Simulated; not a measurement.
# Preparing AlPO4 (P3_121) as a host crystal

Aim: the runs on the perfect crystal AlPO4 (P3_121) that a defect calculation needs first.

Method: plane-wave PAW DFT, LDA; single point of the host's primitive cell on a dense mesh, in the first sound run; inputs show where later runs differ.

## 1. Starting point

Symmetry: P3_121, No. 152, trigonal system. Conventional cell: a = 4.886 Å, b = 4.886 Å, c = 10.848 Å, α = 90.00°, β = 90.00°, γ = 120.00°. Nearest to Al lie 4 O at 1.73 to 1.74 Å. Nearest to P lie 4 O at 1.53 Å. O has 1 P at 1.53 Å and 1 Al at 1.74 Å nearest. Nearest to O lie 1 P at 1.53 Å and 1 Al at 1.73 Å. Farther neighbours and most contacts between anions are not listed.

## 2. Primitive cell on a dense mesh

A dense mesh gives the host's converged energy, against which the supercell's sampling is tested.

The input, dense/input.yaml:

```yaml
crystal:
  lattice:
    - [4.8855066496, 2.85e-08, 0.0]
    - [-2.4427533495, 4.2309728546, 0.0]
    - [0.0, 0.0, 10.8476366145]
  atoms:
    - { symbol: Al, position: [0.4614572625, 0.0, 0.3333333333] }
    - { symbol: Al, position: [0.0, 0.4614572625, 0.6666666667] }
    - { symbol: Al, position: [0.5385427375, 0.5385427375, 0.0] }
    - { symbol: P, position: [0.4605629461, 0.0, 0.8333333333] }
    - { symbol: P, position: [0.0, 0.4605629461, 0.1666666667] }
    - { symbol: P, position: [0.5394370539, 0.5394370539, 0.5] }
    - { symbol: O, position: [0.2663205625, 0.4109556809, 0.1197085146] }
    - { symbol: O, position: [0.5890443191, 0.8553648816, 0.4530418479] }
    - { symbol: O, position: [0.1446351184, 0.7336794375, 0.7863751813] }
    - { symbol: O, position: [0.8553648816, 0.5890443191, 0.5469581521] }
    - { symbol: O, position: [0.7336794375, 0.1446351184, 0.2136248187] }
    - { symbol: O, position: [0.4109556809, 0.2663205625, 0.8802914854] }
    - { symbol: O, position: [0.4149921099, 0.3010531199, 0.3942738334] }
    - { symbol: O, position: [0.6989468801, 0.11393899, 0.7276071667] }
    - { symbol: O, position: [0.88606101, 0.5850078901, 0.0609405] }
    - { symbol: O, position: [0.11393899, 0.6989468801, 0.2723928333] }
    - { symbol: O, position: [0.5850078901, 0.88606101, 0.9390595] }
    - { symbol: O, position: [0.3010531199, 0.4149921099, 0.6057261666] }
basis:
  ecutwfc: 420
  xc_grid: 2
hamiltonian:
  xc: lda
kpoints:
  mp_grid: { grid: [7, 7, 3] }
scf:
  occupations: { method: fermi_dirac, width: 0.01 }
  max_iter: 80
```

Started as:

```bash
$ dft run input.yaml --threads 4 --pin off --max-ram 7536MiB --backend cpu --events-out ev --progress --plain --runs-dir out
```

Numbers of over 12 decimals in the logs are rounded to 6 here.

The program printed:

```text
Engine: dft, x86_64-unknown-linux-gnu
Pseudopotentials: kind: paw
Pseudopotential: Al, paw, valence charge 3, recommended cutoff 420 eV (normal), Al.paw
Pseudopotential: P, paw, valence charge 5, recommended cutoff 420 eV (normal), P.paw
Pseudopotential: O, paw, valence charge 6, recommended cutoff 420 eV (normal), O.paw
Functional definition: SPW92
  exchange = slater_x
  correlation = pw_c
Crystal: 18 atoms, lattice volume = 224.225 Å³
Basis set: ecut = 420 eV, 4375 PW (Γ), exchange–correlation on 72×72×150 points (8 copies of the dense FFT grid, shifted against one another)
Bands: 66, of which v1, the nominal top of the filled ones, is band 48 counted from 1 (47 counted from 0)
Symmetry: 6 space group operations
Space group: P3121 (ITA 152), of the structure as read, at distance tolerance 6.1e-5 Å
k-points: 20 of 147 (time reversal used)
Non-local potential: Al, projectors of the file, l = 0: 2, l = 1: 2, l = 2: 1
Non-local potential: P, projectors of the file, l = 0: 2, l = 1: 2, l = 2: 2
Non-local potential: O, projectors of the file, l = 0: 2, l = 1: 2, l = 2: 1
PAW form: soft (Blöchl's): semilocal exchange-correlation on the pseudo side does not see the compensation charge
PAW frozen core: Al, regenerated for the run's functional, and the local potential with it (the file was generated under x = pbe(κ = 0.804, μ = 0.219515), c = pbe(β = 0.066725))
PAW frozen core: P, regenerated for the run's functional, and the local potential with it (the file was generated under x = pbe(κ = 0.804, μ = 0.219515), c = pbe(β = 0.066725))
PAW frozen core: O, regenerated for the run's functional, and the local potential with it (the file was generated under x = pbe(κ = 0.804, μ = 0.219515), c = pbe(β = 0.066725))
PAW one-centre angular grid: Al, 110 points (default); XC on 64 Gauss nodes
PAW one-centre angular grid: P, 110 points (default); XC on 64 Gauss nodes
PAW one-centre angular grid: O, 110 points (default); XC on 64 Gauss nodes
Initial density: superposition of atomic densities (neutral atoms: chi_scale 0, normalization atom), corrected by the library's trained network
Initial wavefunctions: pseudopotential atomic-orbital guess
Functional: x = slater, c = lda
SCF iter   1: F=—  HF=-10397.995404 eV  |F-HF|=—  |Δ(HF+E_count)|=         —  Δρ=1.34e-2  dr2=3.64e-1  ethr=1.77e-3  ⟨swp⟩=8.2  Hψ=7155  notcnv=0  defer=136
preconditioner: auto → Resta (q_TF=auto, 2.369 Å⁻¹)  ε∞=3.1  [insulator: Δε(μ)=5.630 eV  Ē_g=16.644 eV  σ=0.010 eV  W_gap=1.00  n_scr=50 (ndim 8)  ℏωp=24.3 eV  f_vac=0.106  D(μ)=0.00/eV (n_scr^D=0)  ε∞_Penn≈3.1]
SCF iter   2: F=—  HF=-10397.890417 eV  |F-HF|=—  |Δ(HF+E_count)|=   1.05e-1  Δρ=3.61e-3  dr2=1.57e-2  ethr=3.79e-4  ⟨swp⟩=3.0  Hψ=2502  notcnv=0  defer=210
SCF iter   3: F=—  HF=-10397.886611 eV  |F-HF|=—  |Δ(HF+E_count)|=   3.81e-3  Δρ=1.70e-3  dr2=4.90e-3  ethr=1.64e-5  ⟨swp⟩=3.6  Hψ=2121  notcnv=0  defer=30
automatic band count: iteration 3 solves 57 bands in place of 66: the levels show a gap, and the empty bands left out lie too high to hold charge; the band table lists the bands solved (type scf.n_extra_bands for more)
SCF iter   4: F=—  HF=-10397.885312 eV  |F-HF|=—  |Δ(HF+E_count)|=   1.30e-3  Δρ=2.14e-4  dr2=9.47e-5  ethr=5.10e-6  ⟨swp⟩=4.1  Hψ=2129  notcnv=0  defer=30
SCF iter   5: F=—  HF=-10397.885088 eV  |F-HF|=—  |Δ(HF+E_count)|=   2.24e-4  Δρ=9.73e-5  dr2=1.81e-5  ethr=9.87e-8  ⟨swp⟩=2.1  Hψ=1768  notcnv=0  defer=30
SCF iter   6: F=—  HF=-10397.885091 eV  |F-HF|=—  |Δ(HF+E_count)|=   2.28e-6  Δρ=6.08e-5  dr2=6.36e-6  ethr=1.88e-8  ⟨swp⟩=2.5  Hψ=2159  notcnv=0  defer=30
SCF iter   7: F=-10397.885090 eV  HF=-10397.885090 eV  |F-HF|=2.83e-8  |Δ(HF+E_count)|=   9.31e-7  Δρ=9.61e-6  dr2=1.96e-7  ethr=2.34e-10  ⟨swp⟩=2.9  Hψ=3866  notcnv=0
SCF 1 converged in 7 iterations: F = -10397.885090 eV  dr2 = 1.96e-7
  greatest PAW one-centre occupation: 0.860 electrons in one spin orbital (limit 2), on the O atom at site 11 (counted from 0), in its partial waves of l = 0
SCF converged after 7 iterations
Free energy (F): -10397.885090 eV
Harris-Foulkes:  -10397.885090 eV  (|F-HF|=2.83e-8)
Internal energy: -10397.885090 eV  (E = F + TS)
E sigma→0 (E₀):  -10397.885090 eV
Fermi energy:    5.137887 eV
--- Per-component energies (eV) ---
  E_band       = -448.061999
  E_kinetic    = 2444.285753
  E_local      = -6039.441183  (includes V_loc(G=0)·N_el)
  E_nonlocal   = 729.791965
  E_hartree    = 2155.477729
  E_xc         = -1179.663715
  E_vxc        = -1399.964725  (∫ρ·V_xc dr)
  E_paw        = -4728.956714  (= ΣΔE_a)
  E_vpaw       = -493.725704  (= ΣTr[D̂ρ^β])
  E_aug_tail   = 0.031055  (compensation charges beyond the density's cutoff)
  E_ewald      = -3781.092241
  E_core_change = 1.682262  (= ΣΔE_core)
  E_smearing   = -0.000000  (= −TS)
  E_closure    = -0.000000  (closes the sum)
  Σ components = -10397.885090   (vs F -10397.885090, Δ=0.00e0)
```

The job ended after 3.4 s (4 threads of AMD EPYC 9R14 (Zen 4), shared host; peak memory 0.73 GiB; 13 s of CPU time).

## 3. Self-consistent run

This step: plane-wave PAW DFT, LDA; single point of the defect-free supercell, a test of its k-points.

System of this step: AlPO4 (P3_121). The cell holds 108 atoms: 18 Al, 18 P and 72 O. Cell: a = 9.771 Å, b = 14.657 Å, c = 10.848 Å, α = 90.0°, β = 90.0°, γ = 120.0°.

The input, pristine.sampling/input.yaml:

```yaml
crystal:
  lattice:
    - [9.7710132992, 5.71e-08, 0.0]
    - [-7.3282600485, 12.6929185639, 0.0]
    - [0.0, 0.0, 10.8476366145]
  atoms:
    - { symbol: Al, position: [0.2307286312, 0.0, 0.3333333333] }
    - { symbol: Al, position: [0.0, 0.1538190875, 0.6666666667] }
    - { symbol: Al, position: [0.2692713688, 0.1795142458, 0.0] }
    - { symbol: P, position: [0.230281473, 0.0, 0.8333333333] }
    - { symbol: P, position: [0.0, 0.153520982, 0.1666666667] }
    - { symbol: P, position: [0.269718527, 0.1798123513, 0.5] }
    - { symbol: O, position: [0.1331602813, 0.136985227, 0.1197085146] }
    - { symbol: O, position: [0.2945221596, 0.2851216272, 0.4530418479] }
    - { symbol: O, position: [0.0723175592, 0.2445598125, 0.7863751813] }
    - { symbol: O, position: [0.4276824408, 0.1963481064, 0.5469581521] }
    - { symbol: O, position: [0.3668397188, 0.0482117061, 0.2136248187] }
    - { symbol: O, position: [0.2054778404, 0.0887735208, 0.8802914854] }
    - { symbol: O, position: [0.207496055, 0.10035104, 0.3942738334] }
    - { symbol: O, position: [0.34947344, 0.0379796633, 0.7276071667] }
    - { symbol: O, position: [0.443030505, 0.19500263, 0.0609405] }
    - { symbol: O, position: [0.056969495, 0.2329822934, 0.2723928333] }
    - { symbol: O, position: [0.292503945, 0.29535367, 0.9390595] }
    - { symbol: O, position: [0.15052656, 0.1383307033, 0.6057261666] }
    - { symbol: Al, position: [0.2307286312, 0.3333333333, 0.3333333333] }
    - { symbol: Al, position: [0.0, 0.4871524208, 0.6666666667] }
    - { symbol: Al, position: [0.2692713688, 0.5128475792, 0.0] }
    - { symbol: P, position: [0.230281473, 0.3333333333, 0.8333333333] }
    - { symbol: P, position: [0.0, 0.4868543154, 0.1666666667] }
    - { symbol: P, position: [0.269718527, 0.5131456846, 0.5] }
    - { symbol: O, position: [0.1331602813, 0.4703185603, 0.1197085146] }
    - { symbol: O, position: [0.2945221596, 0.6184549605, 0.4530418479] }
    - { symbol: O, position: [0.0723175592, 0.5778931458, 0.7863751813] }
    - { symbol: O, position: [0.4276824408, 0.5296814397, 0.5469581521] }
    - { symbol: O, position: [0.3668397188, 0.3815450395, 0.2136248187] }
    - { symbol: O, position: [0.2054778404, 0.4221068542, 0.8802914854] }
[... 72 atom lines left out ...]
    - { symbol: O, position: [0.707496055, 0.7670177066, 0.3942738334] }
    - { symbol: O, position: [0.84947344, 0.70464633, 0.7276071667] }
    - { symbol: O, position: [0.943030505, 0.8616692967, 0.0609405] }
    - { symbol: O, position: [0.556969495, 0.89964896, 0.2723928333] }
    - { symbol: O, position: [0.792503945, 0.9620203367, 0.9390595] }
    - { symbol: O, position: [0.65052656, 0.80499737, 0.6057261666] }
basis:
  ecutwfc: 420
  xc_grid: 2
hamiltonian:
  xc: lda
kpoints:
  mp_grid: { grid: [1, 1, 1] }
scf:
  occupations: { method: fermi_dirac, width: 0.01 }
  max_iter: 80
```

The program printed:

```text
[...]
Crystal: 108 atoms, lattice volume = 1345.353 Å³
Basis set: ecut = 420 eV, 26349 PW (Γ), exchange–correlation on 144×200×150 points (8 copies of the dense FFT grid, shifted against one another)
Bands: 396, of which v1, the nominal top of the filled ones, is band 288 counted from 1 (287 counted from 0)
Symmetry: 6 space group operations
[...]
k-points: 1
[...]
SCF iter   1: F=—  HF=-62387.939855 eV  |F-HF|=—  |Δ(HF+E_count)|=         —  Δρ=1.33e-2  dr2=2.15e0  ethr=1.77e-3  ⟨swp⟩=6.0  Hψ=1916  notcnv=0  defer=94
[...]
SCF iter   7: F=-62387.281747 eV  HF=-62387.281747 eV  |F-HF|=1.56e-7  |Δ(HF+E_count)|=   6.64e-6  Δρ=7.35e-6  dr2=5.99e-7  ethr=1.74e-10  ⟨swp⟩=3.0  Hψ=1158  notcnv=0
SCF 1 converged in 7 iterations: F = -62387.281747 eV  dr2 = 5.99e-7
[...]
SCF converged after 7 iterations
Free energy (F): -62387.281747 eV
[...]
Internal energy: -62387.281747 eV  (E = F + TS)
E sigma→0 (E₀):  -62387.281747 eV
Fermi energy:    5.123396 eV
[...]
```

The job ended after 6.7 s (4 threads; peak memory 1.7 GiB; 24 s of CPU time).

Numbers from this step:

| Item | Value |
| --- | --- |
| energy over dense mesh | 2.67e-4 eV/atom |

[end of part 1 of 3]

[Logs are printed without paths, hosts, clocks, repeated set-up lines and the standing remarks that a program may print on its own settings, such as how far it seeks lower states.]

[Hosts, paths, dates, database ids (printed as entryN), source tags and the programs' standing remarks are cut or masked in the printed files.]

[Runs of the host that timed out are not shown.]

[For some hosts the program warned that the k-mesh of the response run may be too coarse for force constants and the static dielectric constant; such warnings are not always shown.]
